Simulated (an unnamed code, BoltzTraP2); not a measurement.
# Cu3N: band edges, effective masses and transport, part 3 of 3

Wanted: the gap, valleys, effective masses and constant-relaxation-time transport of Cu3N.

unnamed code; DFT PBE, scalar-relativistic, plane waves, PAW.

So far, gap on the ground-state mesh (eV): step 2 (a first look on a coarse mesh) 0.165; step 3 (relaxing cell and atoms, k-mesh 10×10×10, smearing width 0.01 eV) 0.223; step 6 (k-mesh 10×10×10, smearing width 0.01 eV, other band count) 0.223. Also hole density-of-states mass at 300 K (m_e): step 7 (Boltzmann transport at constant relaxation time) 2.18.

The database entry behind the starting cell differs from later determinations by our own check (0.1 to 0.3 % short, probably kX units), so it need not match the best structure at ambient conditions.

### Step 8. The same bands in BoltzTraP2

A public code on the same bands checks the own sums.

This step: DFT PBE, scalar-relativistic, plane waves, PAW; rigid bands, constant relaxation time (BoltzTraP2 26.3.1).

The run is started by

```sh
> btp2 -vv -n 2 interpolate -m 5 -e -0.1 -E 0.1 boltztrap.boltztrap
> btp2 -vv -n 2 integrate interpolation.bt2 250:800:250
```

Numbers of over 12 decimals in the logs are rounded to 6 here.

What it wrote:

```text
[... loader messages cut ...]
INFO    │ successfully loaded a VASP calculation
INFO    │ Fermi energy: 0.408313
INFO    │ Number of independent second-order linear response tensors: 1
INFO    │ Nvalence (before BANDANA) = 62.0
INFO    │ BANDANA output
INFO    │ 22 0.297098 0.316618 True
INFO    │ 23 0.300619 0.326862 True
INFO    │ 24 0.308932 0.326979 True
INFO    │ 25 0.312352 0.337441 True
INFO    │ 26 0.317536 0.337441 True
INFO    │ 27 0.322952 0.338807 True
INFO    │ 28 0.329720 0.404213 True
INFO    │ 29 0.338804 0.404213 True
INFO    │ 30 0.340222 0.404213 True
INFO    │ 31 0.412413 0.505797 True
INFO    │ 32 0.434507 0.595815 True
INFO    │ 33 0.434507 0.648718 True
INFO    │ Nvalence (after BANDANA chops off low and high lying bands) = 18.0
INFO    │ there are 165 irreducible k points in the input
INFO    │ 825 irreducible k points have been requested
INFO    │ 48 unique rotations
INFO    │ 39600 total k points in the sphere
INFO    │ 1052 irreducible k points have been generated
INFO    │ the interpolation took 0.221 s
INFO    │ about to save the results to <dir>
INFO    │ saving the results took 0.0727 s
INFO    │ successfully loaded a BT2 calculation
INFO    │ Fermi energy: 0.408313
INFO    │ sucessfully loaded interpolation.bt2
INFO    │ rebuilding the bands took 0.73 s
INFO    │ computing the DOS took 0.485 s
INFO    │ smoothing the DOS took 0.000578 s
INFO    │ Temperatures: [250. 500. 750.]
INFO    │ Fermi level from DFT: 0.408313
INFO    │ Refined Fermi level: 0.408689
INFO    │ Intrinsic chemical potential for each T: [0.40868907 0.40954677 0.41028177]
INFO    │ Chemical potentials: [0.31909277 0.31948834 0.31988391 0.32027948 0.32067505 0.32107061
INFO    │  ...
INFO    │ computing the FD moments took 0.233 s
INFO    │ trace output file: interpolation.trace
INFO    │ conductivity/seebeck output file: interpolation.condtens
INFO    │ Hall coefficient output file: interpolation.halltens
INFO    │ JSON output file: interpolation.btj
```

It took 4.8 s on 2 threads of Arm Neoverse V2, shared host; peak memory 0.47 GiB; 5.9 s of CPU time.

Resolved: 1.6 or more steps of the interpolation mesh to the thermal or Fermi wavevector, and some 400 points in the thermal shell; interpolated between the rows of .condtens and .halltens to the stated doping; x, y and z agree. Transport, by row:

```csv
T (K),"doping (cm^-3, + holes)",mu - E_VBM (eV),S x (uV/K),sigma/tau x (1/(Ω m s)),kappa_e/tau x (W/(m K s)),"R_H xyz, B along z (cm³/C)",resolved by the mesh
250,-1.00e21,0.6364,-26.5,1.10e20,5.64e14,-0.00441,no
250,-3.00e20,0.419,-66.9,3.26e19,1.98e14,-0.0169,no
250,-1.00e20,0.3149,-77.6,1.30e19,5.61e13,-0.0449,no
250,-3.00e19,0.256,-178.7,3.38e18,1.89e13,-0.178,no
250,-1.00e19,0.2218,-239.4,1.20e18,7.10e12,-0.507,no
250,-1.00e18,0.1685,-411.4,1.35e17,1.13e12,-4.46,no
250,1.00e18,0.088,442.3,4.24e16,1.47e12,3.16,yes
250,1.00e19,0.0377,357.1,3.77e17,1.93e12,0.538,yes
250,3.00e19,0.0112,265.4,1.13e18,5.59e12,0.169,yes
250,1.00e20,-0.0238,175.1,3.60e18,1.96e13,0.0394,no
250,3.00e20,-0.069,117,1.04e19,5.00e13,0.00923,no
250,1.00e21,-0.1511,48.6,2.75e19,1.66e14,0.00514,yes
500,-1.00e21,0.6305,-44.4,1.01e20,1.11e15,-0.00487,no
500,-3.00e20,0.4093,-91.2,3.31e19,3.53e14,-0.0166,no
500,-1.00e20,0.2986,-149.2,1.16e19,1.19e14,-0.0496,no
500,-3.00e19,0.224,-233.6,3.68e18,4.71e13,-0.157,no
500,-1.00e19,0.1794,-262.5,1.61e18,4.85e13,-0.338,no
500,-1.00e18,0.1488,-201.3,9.77e17,6.64e13,-0.459,no
500,1.00e18,0.1416,-164.5,8.98e17,7.10e13,-0.451,no
500,1.00e19,0.1121,42.4,7.86e17,7.94e13,-0.231,yes
500,3.00e19,0.0731,250.9,1.17e18,5.79e13,0.0412,yes
500,1.00e20,0.0173,250.2,3.29e18,4.40e13,0.0369,yes
500,3.00e20,-0.0442,174.8,9.31e18,8.67e13,0.0132,yes
500,1.00e21,-0.1398,96,2.66e19,2.76e14,0.00578,yes
750,-1.00e21,0.6219,-64,9.76e19,1.64e15,-0.00499,no
750,-3.00e20,0.395,-122.2,3.25e19,5.12e14,-0.0166,no
750,-1.00e20,0.2754,-185,1.19e19,2.36e14,-0.0464,yes
750,-3.00e19,0.2037,-203,5.55e18,2.41e14,-0.0921,no
750,-1.00e19,0.179,-180.4,4.34e18,2.76e14,-0.107,no
750,-1.00e18,0.1664,-157.3,3.89e18,2.98e14,-0.11,no
750,1.00e18,0.1638,-151.6,3.82e18,3.03e14,-0.11,no
750,1.00e19,0.1513,-118.7,3.50e18,3.23e14,-0.106,no
750,3.00e19,0.1288,-40,3.19e18,3.48e14,-0.084,yes
750,1.00e20,0.0711,159.1,3.87e18,2.98e14,-8.08e-4,yes
750,3.00e20,-0.0068,202.3,8.65e18,2.12e14,0.0145,yes
750,1.00e21,-0.1195,135.5,2.50e19,3.85e14,0.00665,yes
```

### Step 9. What came out

```
gap                                                      : 0.223 eV, indirect
valence-band maximum                                     : R
conduction-band minimum                                  : M
electron masses (mₑ)                                     : 0.147, 0.147, 2.42
electron valleys                                         : 3
hole masses along [100], from the top branch down (mₑ)   : 2.11, 0.136, 0.136
hole masses along [111], from the top branch down (mₑ)   : 0.381, 0.381, 0.1
Seebeck coefficient at 300 K, n-type 1e19 cm⁻³ (x, y, z) : -269, -269, -269 µV/K
Seebeck coefficient at 300 K, p-type 1e19 cm⁻³ (x, y, z) : 384, 384, 384 µV/K
```

What this shows: Cu3N has an indirect gap of 0.22 eV at this level, from R to M. The conduction valley is strongly anisotropic: its heaviest mass is 16 times its lightest. The valence top is 3-fold degenerate, so holes have several branches whose masses depend on direction. At 1e20 cm⁻³ and 300 K the power factor over τ is larger for holes, by a factor of 1.2; equal relaxation times are assumed, which favours heavy bands. At low doping and high temperature, carriers excited across this gap cut the Seebeck coefficient and raise the Lorenz number. Semilocal functionals usually give gaps that are too small, and light masses that are too light along with them. Without spin–orbit coupling the valence top is threefold; the coupling would split off one band and change the heavy-hole masses. Heavy hole masses rest on level differences of a few meV, which the changing plane-wave count disturbs at this cutoff; they can be off by a quarter.

[Launcher and loader lines and one remark on files are left out of these logs.]

[Logs are printed without paths, hosts, clocks, repeated set-up lines and the standing remarks that a program may print on its own settings, such as how far it seeks lower states.]

[Hosts, paths, dates, database ids (printed as entryN), source tags and the programs' standing remarks are cut or masked in the printed files.]
